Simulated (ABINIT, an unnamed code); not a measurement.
**A GW run on WS2 (Tungstenite) in ABINIT, with inputs changed**

What do changed inputs do to GW on WS2 (Tungstenite)?

Main program and level: ABINIT 10.8.3; PBE and many-body steps on it, plane waves.

The database entry behind the starting cell differs from later determinations by our own check (an axis about 1.4 % long against later determinations), so it need not match the best structure at ambient conditions.

## 1. Starting point

Symmetry: P6_3/mmc, No. 194, hexagonal system. The conventional cell has a = 3.180 Å, b = 3.180 Å, c = 12.500 Å, α = 90.00°, β = 90.00°, γ = 120.00°. W has 6 S at 2.41 Å nearest. S has 3 W at 2.41 Å nearest. Farther neighbours and most contacts between anions are not listed.

The cell and positions come from the Crystallography Open Database and are kept as given unless a step says otherwise. Spin-orbit coupling is left out unless a step names it.

## 2. Screening, 3×3×1 mesh, 127 bands, screening to 114.3 eV

This step: ABINIT 10.8.3; RPA screening on PBE, plane waves, norm-conserving pseudopotentials.

The RPA dielectric matrix is built and inverted for each q.

run.abi

```
acell 3*1.0 Angstrom
rprim 
  3.179999999980 0.000000000005 0.000000000000
  -1.589999999994 2.753960784015 0.000000000000
  0.000000000000 0.000000000000 12.500000000000
ntypat 2
znucl 74 16
natom 6
typat 1 1 2 2 2 2
xred 
  0.333333333333 0.666666666667 0.250000000000
  0.666666666667 0.333333333333 0.750000000000
  0.333333333333 0.666666666667 0.625000000000
  0.666666666667 0.333333333333 0.125000000000
  0.333333333333 0.666666666667 0.875000000000
  0.666666666667 0.333333333333 0.375000000000
pp_dirpath "pseudos"
pseudos "W.upf, S.upf"
ecut 31
ngkpt 3 3 1
nshiftk 1
shiftk 0 0 0
kptopt 1
chksymbreak 0
istwfk *1
occopt 1
irdwfk 1
optdriver 3
nband 127
ecuteps 4.2
inclvkb 2
awtr 1
symchi 1
indata_prefix "in"
outdata_prefix "out"
tmpdata_prefix "tmp"
```

Run with:

```bash
$ OMP_NUM_THREADS=1 mpirun -n 4 abinit run.abi > log
```

Output:

```text
.Version 10.8.3 of ABINIT. v10.8.2 released Aug 2026.

 Symmetries : space group P6_3/m m c (#194); Bravais hP (primitive hexag.)
[... echo of the input left out ...]
== DATASET  1 ==================================================================
-   mpi_nproc: 4, omp_nthreads: 1 (-1 if OMP is not activated)

--- !DatasetInfo
iteration_state: {dtset: 1, }
dimensions: {natom: 6, nkpt: 3, mband: 127, nsppol: 1, nspinor: 1, nspden: 1, mpw: 6137, }
cutoff_energies: {ecut:  31.0, pawecutdg:  -1.0, }
electrons: {nelect:   5.20000000E+01, charge:   0.00000000E+00, occopt:   1.00000000E+00, tsmear:   1.00000000E-02, }

 SCREENING: Calculation of the susceptibility and dielectric matrices

 Based on a program developped by R.W. Godby, V. Olevano, G. Onida, and L. Reining.
 Incorporated in ABINIT by V. Olevano, G.-M. Rignanese, and M. Torrent.
.Using double precision arithmetic ; gwpc =  8

[... cell and pseudopotentials left out ...]
--------------------------------------------------------------------------------

 ==== K-mesh for the wavefunctions ====
 Number of points in the irreducible wedge :     3
[... list of points left out ...]
 Together with 24 symmetry operations and time-reversal symmetry
 yields     9 points in the full Brillouin Zone.

 ==== Q-mesh for the screening function ====
 Number of points in the irreducible wedge :     3
[... list of points left out ...]
 Together with 24 symmetry operations and time-reversal symmetry
 yields     9 points in the full Brillouin Zone.

 setmesh: FFT mesh size selected  =    20x   20x   90
          total number of points  =        36000

 vcoul_init : cutoff-mode = AUXILIARY_FUNCTION
 q-points for optical limit:   1
     1)      0.000010    0.000020    0.000030

- screening: taking advantage of time-reversal symmetry
- Maximum band index for partially occupied states nbvw = 26
- Remaining bands to be divided among processors   nbcw = 101
- Number of bands treated by each node ~25

 Number of electrons calculated from density =   52.0000; Expected =   52.0000
 average of density, n =  0.070390
 r_s =    1.5024
 omega_plasma =   25.5924 [eV]

 calculating chi0 at frequencies [eV] :
  1    0.000000E+00    0.000000E+00
  2    0.000000E+00    2.559243E+01

--------------------------------------------------------------------------------
  q-point number  1        q = ( 0.000000, 0.000000, 0.000000) [r.l.u.]
--------------------------------------------------------------------------------
[... chi0 elements left out ...]
 For q-point:  0.000010 0.000020 0.000030
  dielectric constant =  18.0814
  dielectric constant without local fields =  20.2877

  Average fulfillment of the sum rule on Im[epsilon] for q-point    1 :     77.24  [%]
[... wings left out ...]
  q-point number  2        q = ( 0.333333, 0.000000, 0.000000) [r.l.u.]
--------------------------------------------------------------------------------
[... chi0 elements left out ...]
  Average fulfillment of the sum rule on Im[epsilon] for q-point    2 :     72.72  [%]

 [... 1 further q-points ...]
```

The job ended after 22 s (4 MPI ranks of Arm Neoverse V2, shared host; peak memory 1 GiB).

Numbers from this step:

| Property | Result |
| --- | --- |
| ε∞ with local fields, on this mesh, along the program's q direction | 18.08 |
| the same without local fields | 20.29 |
| plasma frequency | 25.59 eV |
| plane waves in the screening matrix | 303 |

Local fields lower ε∞ by 11 %. On a Γ-centred mesh this coarse the value itself is usually too large, while a short band sum pulls it down.

## 3. Base

The self-energy is evaluated for the states that the input lists, and the levels follow from it, in one-shot runs by the linearised quasiparticle equation.

This step: G0W0 on PBE, plane waves, norm-conserving pseudopotentials.

run.abi, as its differences from that of step 2:

```diff
@@ -27,8 +27,17 @@
 irdwfk 1
-optdriver 3
+optdriver 4
 nband 127
+gwcalctyp 0
+ecutsigx 31
+symsigma 1
+nkptgw 2
+kptgw 
+  0.0000000000 0.0000000000 0.0000000000
+  0.3333333333 0.3333333333 0.0000000000
+bdgw 
+  25 28
+  25 28
 ecuteps 4.2
-inclvkb 2
-awtr 1
-symchi 1
+irdscr 1
+ppmodel 1
 indata_prefix "in"
```

Output:

```text
.Version 10.8.3 of ABINIT. v10.8.2 released Aug 2026.

 Symmetries : space group P6_3/m m c (#194); Bravais hP (primitive hexag.)
[... echo of the input left out ...]
== DATASET  1 ==================================================================
-   mpi_nproc: 4, omp_nthreads: 1 (-1 if OMP is not activated)

--- !DatasetInfo
iteration_state: {dtset: 1, }
dimensions: {natom: 6, nkpt: 3, mband: 127, nsppol: 1, nspinor: 1, nspden: 1, mpw: 6137, }
cutoff_energies: {ecut:  31.0, pawecutdg:  -1.0, }
electrons: {nelect:   5.20000000E+01, charge:   0.00000000E+00, occopt:   1.00000000E+00, tsmear:   1.00000000E-02, }

 SIGMA: Calculation of the GW corrections

 Based on a program developped by R.W. Godby, V. Olevano, G. Onida, and L. Reining.
 Incorporated in ABINIT by V. Olevano, G.-M. Rignanese, and M. Torrent.
.Using double precision arithmetic ; gwpc =  8

[... cell and pseudopotentials left out ...]
--------------------------------------------------------------------------------

 ==== K-mesh for the wavefunctions ====
 Number of points in the irreducible wedge :     3
[... list of points left out ...]
 Together with 24 symmetry operations and time-reversal symmetry
 yields     9 points in the full Brillouin Zone.

 ==== Q-mesh for screening function ====
 Number of points in the irreducible wedge :     3
[... list of points left out ...]
 Together with 24 symmetry operations and time-reversal symmetry
 yields     9 points in the full Brillouin Zone.

 vcoul_init : cutoff-mode = AUXILIARY_FUNCTION
 q-points for optical limit:   1
     1)      0.000010    0.000020    0.000030
 setmesh: FFT mesh size selected  =    27x   27x  120
          total number of points  =        87480

 Number of electrons calculated from density =   52.0000; Expected =   52.0000
 average of density, n =  0.070390
 r_s =    1.5024
 omega_plasma =   25.5924 [eV]

 === KS Band Gaps ===
  >>>> For spin  1
   Minimum direct gap =   1.7368 [eV], located at k-point      :   0.3333  0.3333  0.0000
   Fundamental gap    =   1.1751 [eV], Top of valence bands at :   0.0000  0.0000  0.0000
                                       Bottom of conduction at :   0.3333  0.3333  0.0000
 SIGMA fundamental parameters:
 PLASMON POLE MODEL  1
 number of plane-waves for SigmaX                 6137
 number of plane-waves for SigmaC and W            303
 number of plane-waves for wavefunctions          6137
 number of bands                                   127
 number of independent spin polarizations            1
 number of spinorial components                      1
 number of k-points in IBZ                           3
 number of q-points in IBZ                           3
 number of symmetry operations                      24
 number of k-points in BZ                            9
 number of q-points in BZ                            9
 number of frequencies for dSigma/dE                 9
 frequency step for dSigma/dE [eV]                0.25
 number of omega for Sigma on real axis              0
 max omega for Sigma on real axis  [eV]           0.00
 zcut for avoiding poles [eV]                     0.10

 EPSILON^-1 parameters (SCR file):
 dimension of the eps^-1 matrix on file            303
 dimension of the eps^-1 matrix used               303
 number of plane-waves for wavefunctions          6137
 number of bands                                   127
 number of q-points in IBZ                           3
 number of frequencies                               2
 number of real frequencies                          1
 number of imag frequencies                          1

 matrix elements of self-energy operator (all in [eV])

 Perturbative Calculation

--- !SelfEnergy_ee
iteration_state: {dtset: 1, }
kpoint     : [   0.000,    0.000,    0.000, ]
spin       : 1
KS_gap     :    2.245
QP_gap     :    2.770
Delta_QP_KS:    0.525
data: !SigmaeeData |
     Band     E0 <VxcDFT>   SigX SigC(E0)      Z dSigC/dE  Sig(E)    E-E0       E
       25   7.984 -14.390 -15.587   1.435   0.788  -0.269 -14.202   0.187   8.171
       26   9.072 -15.531 -16.377   1.252   0.784  -0.275 -15.212   0.319   9.391
       27  11.317 -15.192 -10.304  -3.816   0.788  -0.270 -14.347   0.844  12.161
       28  11.317 -15.192 -10.304  -3.816   0.788  -0.270 -14.347   0.844  12.161

--- !SelfEnergy_ee
iteration_state: {dtset: 1, }
kpoint     : [   0.333,    0.333,    0.000, ]
spin       : 1
KS_gap     :    1.737
QP_gap     :    2.478
Delta_QP_KS:    0.741
data: !SigmaeeData |
     Band     E0 <VxcDFT>   SigX SigC(E0)      Z dSigC/dE  Sig(E)    E-E0       E
       25   8.343 -15.064 -16.308   1.556   0.787  -0.271 -14.819   0.245   8.588
       26   8.510 -15.440 -16.624   1.549   0.786  -0.273 -15.153   0.287   8.797
       27  10.247 -16.292 -11.224  -3.761   0.786  -0.272 -15.265   1.028  11.274
       28  10.247 -16.292 -11.224  -3.761   0.786  -0.272 -15.265   1.028  11.274

== END DATASET(S) ==============================================================
================================================================================

 -outvars: echo values of variables after computation  --------
           etotal      0.0000000000E+00
            nband         127
             nkpt           3
          spgroup         194
 [... the other variables as echoed above ...]

 Calculation completed.
```

Run time: 7 s. Hardware: 4 MPI ranks; peak memory 0.73 GiB.

This step gave:

| Item | Value |
| --- | --- |
| G0W0 gap on the points computed | 1.883 eV |
| starting gap on the mesh | 1.175 eV |
| k of the valence top | 0, 0, 0 |
| k of the conduction bottom | 0.3333, 0.3333, 0 |
| Z at the valence top | 0.784 |
| Z at the conduction bottom | 0.786 |
| least direct G0W0 gap on the computed points | 2.477 eV |

The gap on the mesh goes from 1.17 eV to 1.88 eV, a correction of +0.71 eV.

(Continued in part 2 of 2.)

[Paths, hosts, dates, memory and timing lines, banners, echoed tables and standing remarks are left out of the program output.]

[Logs are printed without paths, hosts, clocks, repeated set-up lines and the standing remarks that a program may print on its own settings, such as how far it seeks lower states.]

[Runs of the session that timed out or met a known fault of the program may be left out.]

[Hosts, paths, dates, database ids (printed as entryN), source tags and the programs' standing remarks are cut or masked in the printed files.]

[G0W0 gaps are taken among the corrected bands and points alone; a level outside them can change the order at an edge.]

[Where the unnamed code stands beside ABINIT at settings called matched, ABINIT's density can come from a denser mesh and the files from another edition; pairs whose starting gaps differed by over 0.03 eV were left out, so agreement reads better than it is.]
